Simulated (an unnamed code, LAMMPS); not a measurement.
# An extra electron or hole in glassy 73SiO2-12SrO-7K2O-7P2O5 (mol %) (130 atoms)

Aim: add and remove one electron in glassy 73SiO2-12SrO-7K2O-7P2O5 (mol %) (130 atoms), with atoms held and relaxed, and read trapping energy and localisation.

Program: the unnamed code. Level of theory: Kohn-Sham DFT, PBE, PAW (set soft_2), plane waves. Results are calculated unless marked as measured.

### Step 1. The starting structure

The cell holds 130 atoms: 30 Si, 5 Sr, 6 K, 6 P and 83 O. Cell: a = 12.503 Å, b = 12.503 Å, c = 12.503 Å, α = 90.0°, β = 90.0°, γ = 90.0°. 130 atoms (30 Si, 5 Sr, 6 K, 6 P, 83 O) placed at random at 2.55 g/cm³, melted at 4000 K for 10 ps at fixed volume with the Morse and Coulomb pair potential with partial charges (Pedone, Malavasi, Menziani, Cormack and Segre, J. Phys. Chem. B 110, 11780 (2006)). Quenched from 4000 K to 300 K at 50 K/ps and fixed volume, held 10 ps at zero pressure, then minimised at fixed cell.

What the set-up can't give: The quench rate of 50 K/ps far exceeds what a furnace or splat quench reaches, so expect more defects and frozen-in strain than in a real sample. The starting topology of bonds comes from the classical model, and needn't be the one that DFT or experiment would give. Sampling is at Γ alone, for a cell whose shortest periodic width is 13 Å.

### Step 2. Single point at the start

The forces at the start show how far the geometry lies from a minimum of this functional.

input.yaml

```yaml
crystal:
  lattice:
    - [12.50281, 0.0, 0.0]
    - [0.0, 12.50281, 0.0]
    - [0.0, 0.0, 12.50281]
  atoms:
    - { symbol: Si, position: [0.21821, 0.61038, 0.04911] }
    - { symbol: Si, position: [0.94058, 0.41263, 0.58985] }
    - { symbol: Si, position: [0.8678, 0.61476, 0.91058] }
    - { symbol: Si, position: [0.91497, 0.38308, 0.01095] }
    - { symbol: Si, position: [0.18262, 0.04714, 0.47225] }
    - { symbol: Si, position: [0.64714, 0.51143, 0.92276] }
    - { symbol: Si, position: [0.15779, 0.36354, 0.01282] }
    - { symbol: Si, position: [0.30894, 0.37236, 0.60414] }
    - { symbol: Si, position: [0.14355, 0.28782, 0.76959] }
    - { symbol: Si, position: [0.27008, 0.61609, 0.30356] }
    - { symbol: Si, position: [0.40896, 0.99714, 0.8818] }
    - { symbol: Si, position: [0.00721, 0.92863, 0.73264] }
    - { symbol: Si, position: [0.22309, 0.0605, 0.72383] }
    - { symbol: Si, position: [0.75128, 0.57916, 0.5433] }
    - { symbol: Si, position: [0.04763, 0.56403, 0.74923] }
    - { symbol: Si, position: [0.88811, 0.58797, 0.26761] }
    - { symbol: Si, position: [0.80658, 0.07403, 0.68619] }
    - { symbol: Si, position: [0.72864, 0.43099, 0.15409] }
    - { symbol: Si, position: [0.87232, 0.75942, 0.44878] }
    - { symbol: Si, position: [0.70858, 0.40742, 0.70932] }
    - { symbol: Si, position: [0.93375, 0.20797, 0.8401] }
    - { symbol: Si, position: [0.94502, 0.99837, 0.39968] }
    - { symbol: Si, position: [0.07597, 0.89839, 0.22156] }
    - { symbol: Si, position: [0.51712, 0.24935, 0.69126] }
    - { symbol: Si, position: [0.99475, 0.71596, 0.07905] }
    - { symbol: Si, position: [0.57253, 0.00246, 0.69897] }
    - { symbol: Si, position: [0.27281, 0.82206, 0.44069] }
    - { symbol: Si, position: [0.69882, 0.07315, 0.04332] }
    - { symbol: Si, position: [0.07738, 0.46854, 0.38553] }
    - { symbol: Si, position: [0.83559, 0.21, 0.47924] }
    - { symbol: Sr, position: [0.92577, 0.97424, 0.0072] }
    - { symbol: Sr, position: [0.29821, 0.1086, 0.13575] }
    [... 92 atom lines left out ...]
    - { symbol: O, position: [0.20855, 0.35326, 0.68093] }
    - { symbol: O, position: [0.52007, 0.98244, 0.81613] }
    - { symbol: O, position: [0.40795, 0.29589, 0.64742] }
    - { symbol: O, position: [0.66426, 0.47288, 0.04918] }
    - { symbol: O, position: [0.53161, 0.7124, 0.55778] }
    - { symbol: O, position: [0.48432, 0.29215, 0.024] }
kpoints:
  mp_grid: { grid: [1, 1, 1] }
hamiltonian:
  xc: pbe
scf:
  occupations: { method: fixed }
output:
  forces: true
```

Launch:

```
$ dft run input.yaml --threads 4 --pin off --max-ram 8192MiB --backend cpu --events-out ev --progress --plain --runs-dir out
```

Numbers of over 12 decimals in the logs are rounded to 6 here.

Output:

```text
Engine: dft, x86_64-unknown-linux-gnu
Pseudopotentials: kind: paw
Pseudopotential: Si, paw, valence charge 4, recommended cutoff 420 eV (normal), Si.paw
Pseudopotential: Sr, paw, valence charge 10, recommended cutoff 420 eV (normal), Sr.paw
Pseudopotential: K, paw, valence charge 9, recommended cutoff 420 eV (normal), K.paw
Pseudopotential: P, paw, valence charge 5, recommended cutoff 420 eV (normal), P.paw
Pseudopotential: O, paw, valence charge 6, recommended cutoff 420 eV (normal), O.paw
[... 5 lines on functional and potentials left out ...]
Crystal: 130 atoms, lattice volume = 1954.442 Å³
Basis set: ecut = 420 eV, 38161 PW (Γ), exchange–correlation on 180×180×180 points (8 copies of the dense FFT grid, shifted against one another)
Bands: 506, of which v1, the nominal top of the filled ones, is band 376 counted from 1 (375 counted from 0)
Symmetry: 1 space group operations
Space group: P1 (ITA 1), of the structure as read, at distance tolerance 1.3e-4 Å
k-points: 1
[... 11 lines on functional and potentials left out ...]
Initial density: superposition of atomic densities (neutral atoms: chi_scale 0, normalization atom), corrected by the library's trained network
Initial wavefunctions: pseudopotential atomic-orbital guess
Functional: x = pbe(κ = 0.804, μ = 0.219515), c = pbe(β = 0.066725)
SCF iter   1: F=—  HF=-97777.482584 eV  |F-HF|=—  |Δ(HF+E_count)|=         —  Δρ=2.44e-3  dr2=1.75e-1  ethr=1.77e-3  ⟨swp⟩=7.0  Hψ=1812  notcnv=0  defer=128
preconditioner: auto → Resta (q_TF=auto, 2.327 Å⁻¹)  ε∞=2.9  [insulator: Δε(μ)=2.865 eV  Ē_g=16.350 eV  n_scr=436 (ndim 8)  ℏωp=22.7 eV  f_vac=0.183  ε∞_Penn≈2.9]
SCF iter   2: F=—  HF=-97777.454609 eV  |F-HF|=—  |Δ(HF+E_count)|=   2.80e-2  Δρ=1.24e-3  dr2=3.94e-2  ethr=2.33e-5  ⟨swp⟩=5.0  Hψ=841  notcnv=0  defer=128
SCF iter   3: F=—  HF=-97777.455274 eV  |F-HF|=—  |Δ(HF+E_count)|=   6.65e-4  Δρ=5.62e-4  dr2=1.03e-2  ethr=5.25e-6  ⟨swp⟩=4.0  Hψ=675  notcnv=0  defer=116
automatic band count: iteration 3 solves 494 bands in place of 506: the levels show a gap, and the empty bands left out lie too high to hold charge; the band table lists the bands solved (type scf.n_extra_bands for more)
SCF iter   4: F=—  HF=-97777.454334 eV  |F-HF|=—  |Δ(HF+E_count)|=   9.40e-4  Δρ=2.36e-4  dr2=1.22e-3  ethr=1.37e-6  ⟨swp⟩=3.0  Hψ=725  notcnv=0  defer=116
SCF iter   5: F=—  HF=-97777.454301 eV  |F-HF|=—  |Δ(HF+E_count)|=   3.27e-5  Δρ=1.24e-4  dr2=2.79e-4  ethr=1.62e-7  ⟨swp⟩=3.0  Hψ=726  notcnv=0  defer=116
SCF iter   6: F=—  HF=-97777.454308 eV  |F-HF|=—  |Δ(HF+E_count)|=   6.53e-6  Δρ=3.48e-5  dr2=2.38e-5  ethr=3.71e-8  ⟨swp⟩=3.0  Hψ=694  notcnv=0  defer=116
SCF iter   7: F=—  HF=-97777.458676 eV  |F-HF|=—  |Δ(HF+E_count)|=   4.37e-3  Δρ=1.77e-5  dr2=5.82e-6  ethr=3.17e-9  ⟨swp⟩=3.0  Hψ=907  notcnv=0  defer=116
SCF iter   8: F=—  HF=-97777.458676 eV  |F-HF|=—  |Δ(HF+E_count)|=   1.42e-7  Δρ=7.21e-6  dr2=1.04e-6  ethr=7.73e-10  ⟨swp⟩=3.0  Hψ=720  notcnv=0  defer=116
SCF iter   9: F=—  HF=-97777.458676 eV  |F-HF|=—  |Δ(HF+E_count)|=   1.34e-7  Δρ=2.09e-6  dr2=1.12e-7  ethr=1.39e-10  ⟨swp⟩=3.0  Hψ=679  notcnv=0  defer=116
SCF iter  10: F=-97777.458676 eV  HF=-97777.458676 eV  |F-HF|=3.43e-8  |Δ(HF+E_count)|=   2.81e-8  Δρ=1.53e-6  dr2=4.04e-8  ethr=1.33e-11  ⟨swp⟩=6.0  Hψ=1487  notcnv=0
SCF 1 converged in 10 iterations: F = -97777.458676 eV  dr2 = 4.04e-8
  greatest PAW one-centre occupation: 0.987 electrons in one spin orbital (limit 2), on the K atom at site 36 (counted from 0), in its partial waves of l = 0
SCF converged after 10 iterations
Free energy (F): -97777.458676 eV
Harris-Foulkes:  -97777.458676 eV  (|F-HF|=3.43e-8)
Internal energy: -97777.458676 eV  (E = F + TS)
E sigma→0 (E₀):  -97777.458676 eV
Fermi energy:    4.360804 eV
--- Per-component energies (eV) ---
  E_band       = -4155.873079
  E_kinetic    = 19408.510313
  E_local      = -55751.056939  (includes V_loc(G=0)·N_el)
  E_nonlocal   = 5985.517890
  E_hartree    = 20621.427936
  E_xc         = -9903.201356
  E_vxc        = -11483.370934  (∫ρ·V_xc dr)
  E_paw        = -50168.018356  (= ΣΔE_a)
  E_vpaw       = -3558.536416  (= ΣTr[D̂ρ^β])
  E_aug_tail   = 0.212806  (compensation charges beyond the density's cutoff)
  E_ewald      = -27970.850969
  E_smearing   = -0.000000  (= −TS)
  E_closure    = -0.000000  (closes the sum)
  Σ components = -97777.458676   (vs F -97777.458676, Δ=0.00e0)
--- Forces (eV/Å), atoms counted from 1 ---
  atom   1  Si    -1.29641613    -0.72850479     1.96564286
  atom   2  Si    -2.45395658     1.55371712    -0.54837344
  atom   3  Si     0.80009967    -2.98349312     0.29016618
  atom   4  Si     0.14526284     1.24429493    -1.46177562
  atom   5  Si    -1.10903916    -0.15756537     1.24004058
  atom   6  Si     2.23750712    -0.65723440    -0.64265668
  atom   7  Si    -1.34046187     0.29659052    -1.26799354
  atom   8  Si    -0.01081697    -1.20763062     0.48331075
  atom   9  Si    -0.69320843    -1.69489371     0.58745531
  atom  10  Si    -1.04423263    -1.23777221    -0.13631638
  atom  11  Si     1.11359528     2.68626166    -1.98703979
  atom  12  Si    -0.07937207     0.70744077    -0.48958509
  atom  13  Si    -0.78477746     0.34734093    -0.76247423
  atom  14  Si     1.73577236    -1.90156660     0.71723564
[...]
atom 129  O      0.82905238    -0.36815709    -0.80746917
  atom 130  O     -0.78590296     0.75032638     0.51038763
  max |Σ_I F_I| component: 4.54e-5 eV/Å
```

Run time: 20 s. Hardware: 4 threads of AMD EPYC 9R14 (Zen 4), shared host; peak memory 2.7 GiB.

The r.m.s. force at the start is 0.99 eV/Å.

### Step 3. Relaxation

The atoms are relaxed in the fixed cell, aiming at the force tolerance of the input.

input.yaml

```yaml
crystal:
  lattice:
    - [12.50281, 0.0, 0.0]
    - [0.0, 12.50281, 0.0]
    - [0.0, 0.0, 12.50281]
  atoms:
    [... the 130 atom lines of step 2 ...]
kpoints:
  mp_grid: { grid: [1, 1, 1] }
hamiltonian:
  xc: pbe
scf:
  occupations: { method: fixed }
output:
  forces: true
relax:
  f_tol: 0.05
  max_steps: 120
```

Output:

```text
[...]
Crystal: 130 atoms, lattice volume = 1954.442 Å³
Basis set: ecut = 420 eV, 38161 PW (Γ), exchange–correlation on 180×180×180 points (8 copies of the dense FFT grid, shifted against one another)
Bands: 506, of which v1, the nominal top of the filled ones, is band 376 counted from 1 (375 counted from 0)
Symmetry: 1 space group operations
[...]
k-points: 1
[...]
SCF iter   1: F=—  HF=-97777.482585 eV  |F-HF|=—  |Δ(HF+E_count)|=         —  Δρ=2.44e-3  dr2=1.75e-1  ethr=1.77e-3  ⟨swp⟩=7.0  Hψ=1812  notcnv=0  defer=128
[...]
SCF iter   6: F=-97777.458669 eV  HF=-97777.458669 eV  |F-HF|=3.51e-8  |Δ(HF+E_count)|=   3.95e-6  Δρ=3.38e-5  dr2=2.27e-5  ethr=8.31e-9  ⟨swp⟩=4.0  Hψ=1784  notcnv=0
SCF 1 converged in 6 iterations: F = -97777.458669 eV  dr2 = 2.27e-5
[...]
relax step   1: F+E_penalty+E_count = -97777.45866913 eV  Δ(F+E_penalty+E_count) = +0.000e0 eV  max|allowed force component| = 2.983e0 eV/Å  Δτ_max = 0.0000 Å  (6 SCF iters, dr2 threshold 6.25e-5 eV, accepted)
[... from here on, the SCF cycles and remarks between the steps are left out ...]
relax step   2: F+E_penalty+E_count = -97780.97666602 eV  Δ(F+E_penalty+E_count) = -3.518e0 eV  max|allowed force component| = 2.019e0 eV/Å  Δτ_max = 0.1949 Å  (7 SCF iters, dr2 threshold 1.00e-4 eV, accepted)
relax step   3: F+E_penalty+E_count = -97783.11021449 eV  Δ(F+E_penalty+E_count) = -2.134e0 eV  max|allowed force component| = 1.091e0 eV/Å  Δτ_max = 0.1942 Å  (7 SCF iters, dr2 threshold 1.00e-4 eV, accepted)
relax step   4: F+E_penalty+E_count = -97783.78731063 eV  Δ(F+E_penalty+E_count) = -6.771e-1 eV  max|allowed force component| = 7.808e-1 eV/Å  Δτ_max = 0.1983 Å  (7 SCF iters, dr2 threshold 1.00e-4 eV, accepted)
relax step   5: F+E_penalty+E_count = -97784.33618392 eV  Δ(F+E_penalty+E_count) = -5.489e-1 eV  max|allowed force component| = 7.399e-1 eV/Å  Δτ_max = 0.1928 Å  (7 SCF iters, dr2 threshold 1.00e-4 eV, accepted)
relax step   6: F+E_penalty+E_count = -97784.64854786 eV  Δ(F+E_penalty+E_count) = -3.124e-1 eV  max|allowed force component| = 8.670e-1 eV/Å  Δτ_max = 0.1937 Å  (7 SCF iters, dr2 threshold 1.00e-4 eV, accepted)
relax step   7: F+E_penalty+E_count = -97785.01475789 eV  Δ(F+E_penalty+E_count) = -3.662e-1 eV  max|allowed force component| = 8.755e-1 eV/Å  Δτ_max = 0.1952 Å  (7 SCF iters, dr2 threshold 1.00e-4 eV, accepted)
relax step   8: F+E_penalty+E_count = -97785.23863358 eV  Δ(F+E_penalty+E_count) = -2.239e-1 eV  max|allowed force component| = 4.404e-1 eV/Å  Δτ_max = 0.1947 Å  (6 SCF iters, dr2 threshold 1.00e-4 eV, accepted)
relax step   9: F+E_penalty+E_count = -97785.36373702 eV  Δ(F+E_penalty+E_count) = -1.251e-1 eV  max|allowed force component| = 3.033e-1 eV/Å  Δτ_max = 0.1954 Å  (7 SCF iters, dr2 threshold 4.91e-5 eV, accepted)
relax step  10: F+E_penalty+E_count = -97785.44559440 eV  Δ(F+E_penalty+E_count) = -8.186e-2 eV  max|allowed force component| = 2.683e-1 eV/Å  Δτ_max = 0.1957 Å  (7 SCF iters, dr2 threshold 2.33e-5 eV, accepted)
relax step  11: F+E_penalty+E_count = -97785.50015260 eV  Δ(F+E_penalty+E_count) = -5.456e-2 eV  max|allowed force component| = 3.227e-1 eV/Å  Δτ_max = 0.1000 Å  (6 SCF iters, dr2 threshold 3.41e-5 eV, accepted)
relax step  12: F+E_penalty+E_count = -97785.53976829 eV  Δ(F+E_penalty+E_count) = -3.962e-2 eV  max|allowed force component| = 1.945e-1 eV/Å  Δτ_max = 0.0601 Å  (5 SCF iters, dr2 threshold 8.15e-5 eV, accepted)
relax step  13: F+E_penalty+E_count = -97785.57415805 eV  Δ(F+E_penalty+E_count) = -3.439e-2 eV  max|allowed force component| = 1.661e-1 eV/Å  Δτ_max = 0.0478 Å  (6 SCF iters, dr2 threshold 1.37e-5 eV, accepted)
relax step  14: F+E_penalty+E_count = -97785.58755914 eV  Δ(F+E_penalty+E_count) = -1.340e-2 eV  max|allowed force component| = 2.100e-1 eV/Å  Δτ_max = 0.1365 Å  (7 SCF iters, dr2 threshold 1.00e-5 eV, accepted)
relax step  15: F+E_penalty+E_count = -97785.61993816 eV  Δ(F+E_penalty+E_count) = -3.238e-2 eV  max|allowed force component| = 1.092e-1 eV/Å  Δτ_max = 0.1171 Å  (6 SCF iters, dr2 threshold 3.21e-5 eV, accepted)
relax step  16: F+E_penalty+E_count = -97785.62847887 eV  Δ(F+E_penalty+E_count) = -8.541e-3 eV  max|allowed force component| = 8.519e-2 eV/Å  Δτ_max = 0.0216 Å  (6 SCF iters, dr2 threshold 3.22e-6 eV, accepted)
relax step  17: F+E_penalty+E_count = -97785.63415576 eV  Δ(F+E_penalty+E_count) = -5.677e-3 eV  max|allowed force component| = 7.728e-2 eV/Å  Δτ_max = 0.0203 Å  (8 SCF iters, accepted)
relax step  18: F+E_penalty+E_count = -97785.63918009 eV  Δ(F+E_penalty+E_count) = -5.024e-3 eV  max|allowed force component| = 4.969e-2 eV/Å  Δτ_max = 0.0386 Å  (7 SCF iters, dr2 threshold 3.64e-6 eV, accepted)
relax step  19: F+E_penalty+E_count = -97785.63918016 eV  Δ(F+E_penalty+E_count) = -7.184e-8 eV  max|allowed force component| = 4.967e-2 eV/Å  Δτ_max = 0.0000 Å  (3 SCF iters, accepted)
SCF converged after 3 iterations
Free energy (F): -97785.639180 eV
[...]
Internal energy: -97785.639180 eV  (E = F + TS)
E sigma→0 (E₀):  -97785.639180 eV
Fermi energy:    3.612248 eV
[...]
Σ components = -97785.639180   (vs F -97785.639180, Δ=0.00e0)
--- Forces (eV/Å), atoms counted from 1 ---
  atom   1  Si     0.00877057     0.00577440     0.00155935
  atom   2  Si    -0.01973924    -0.00173525     0.00888555
  atom   3  Si    -0.01225933     0.01458680    -0.00312996
  atom   4  Si    -0.01139349     0.00912990    -0.01739076
[...]
atom 130  O     -0.00154540     0.01206516    -0.00194299
  max |Σ_I F_I| component: 2.43e-4 eV/Å
--- Relaxed structure (19 steps of the walk, 19 accepted, 0 SCFs on fresh bases) ---
  F+E_penalty+E_count = -97785.63918016 eV   max|allowed force component| = 4.967e-2 eV/Å
  atoms:
    - { symbol: Si, position: [0.236453, 0.610960, 0.057393] }
    - { symbol: Si, position: [0.926187, 0.420289, 0.580994] }
    - { symbol: Si, position: [0.890568, 0.620817, 0.921149] }
    - { symbol: Si, position: [0.928717, 0.383385, 0.00919115] }
[...]
- { symbol: O, position: [0.482372, 0.269401, 0.038892] }
```

The job ended after 3.4 min (4 threads; peak memory 2.7 GiB; 13 min of CPU time).

The relaxation converged after 19 steps, 8.18 eV below its start, with a largest force component of 0.050 eV/Å.

(Part 1 of 4 ends here.)

[Logs are printed without paths, hosts, clocks, repeated set-up lines and the standing remarks that a program may print on its own settings, such as how far it seeks lower states.]

[Hosts, paths, dates, database ids (printed as entryN), source tags and the programs' standing remarks are cut or masked in the printed files.]
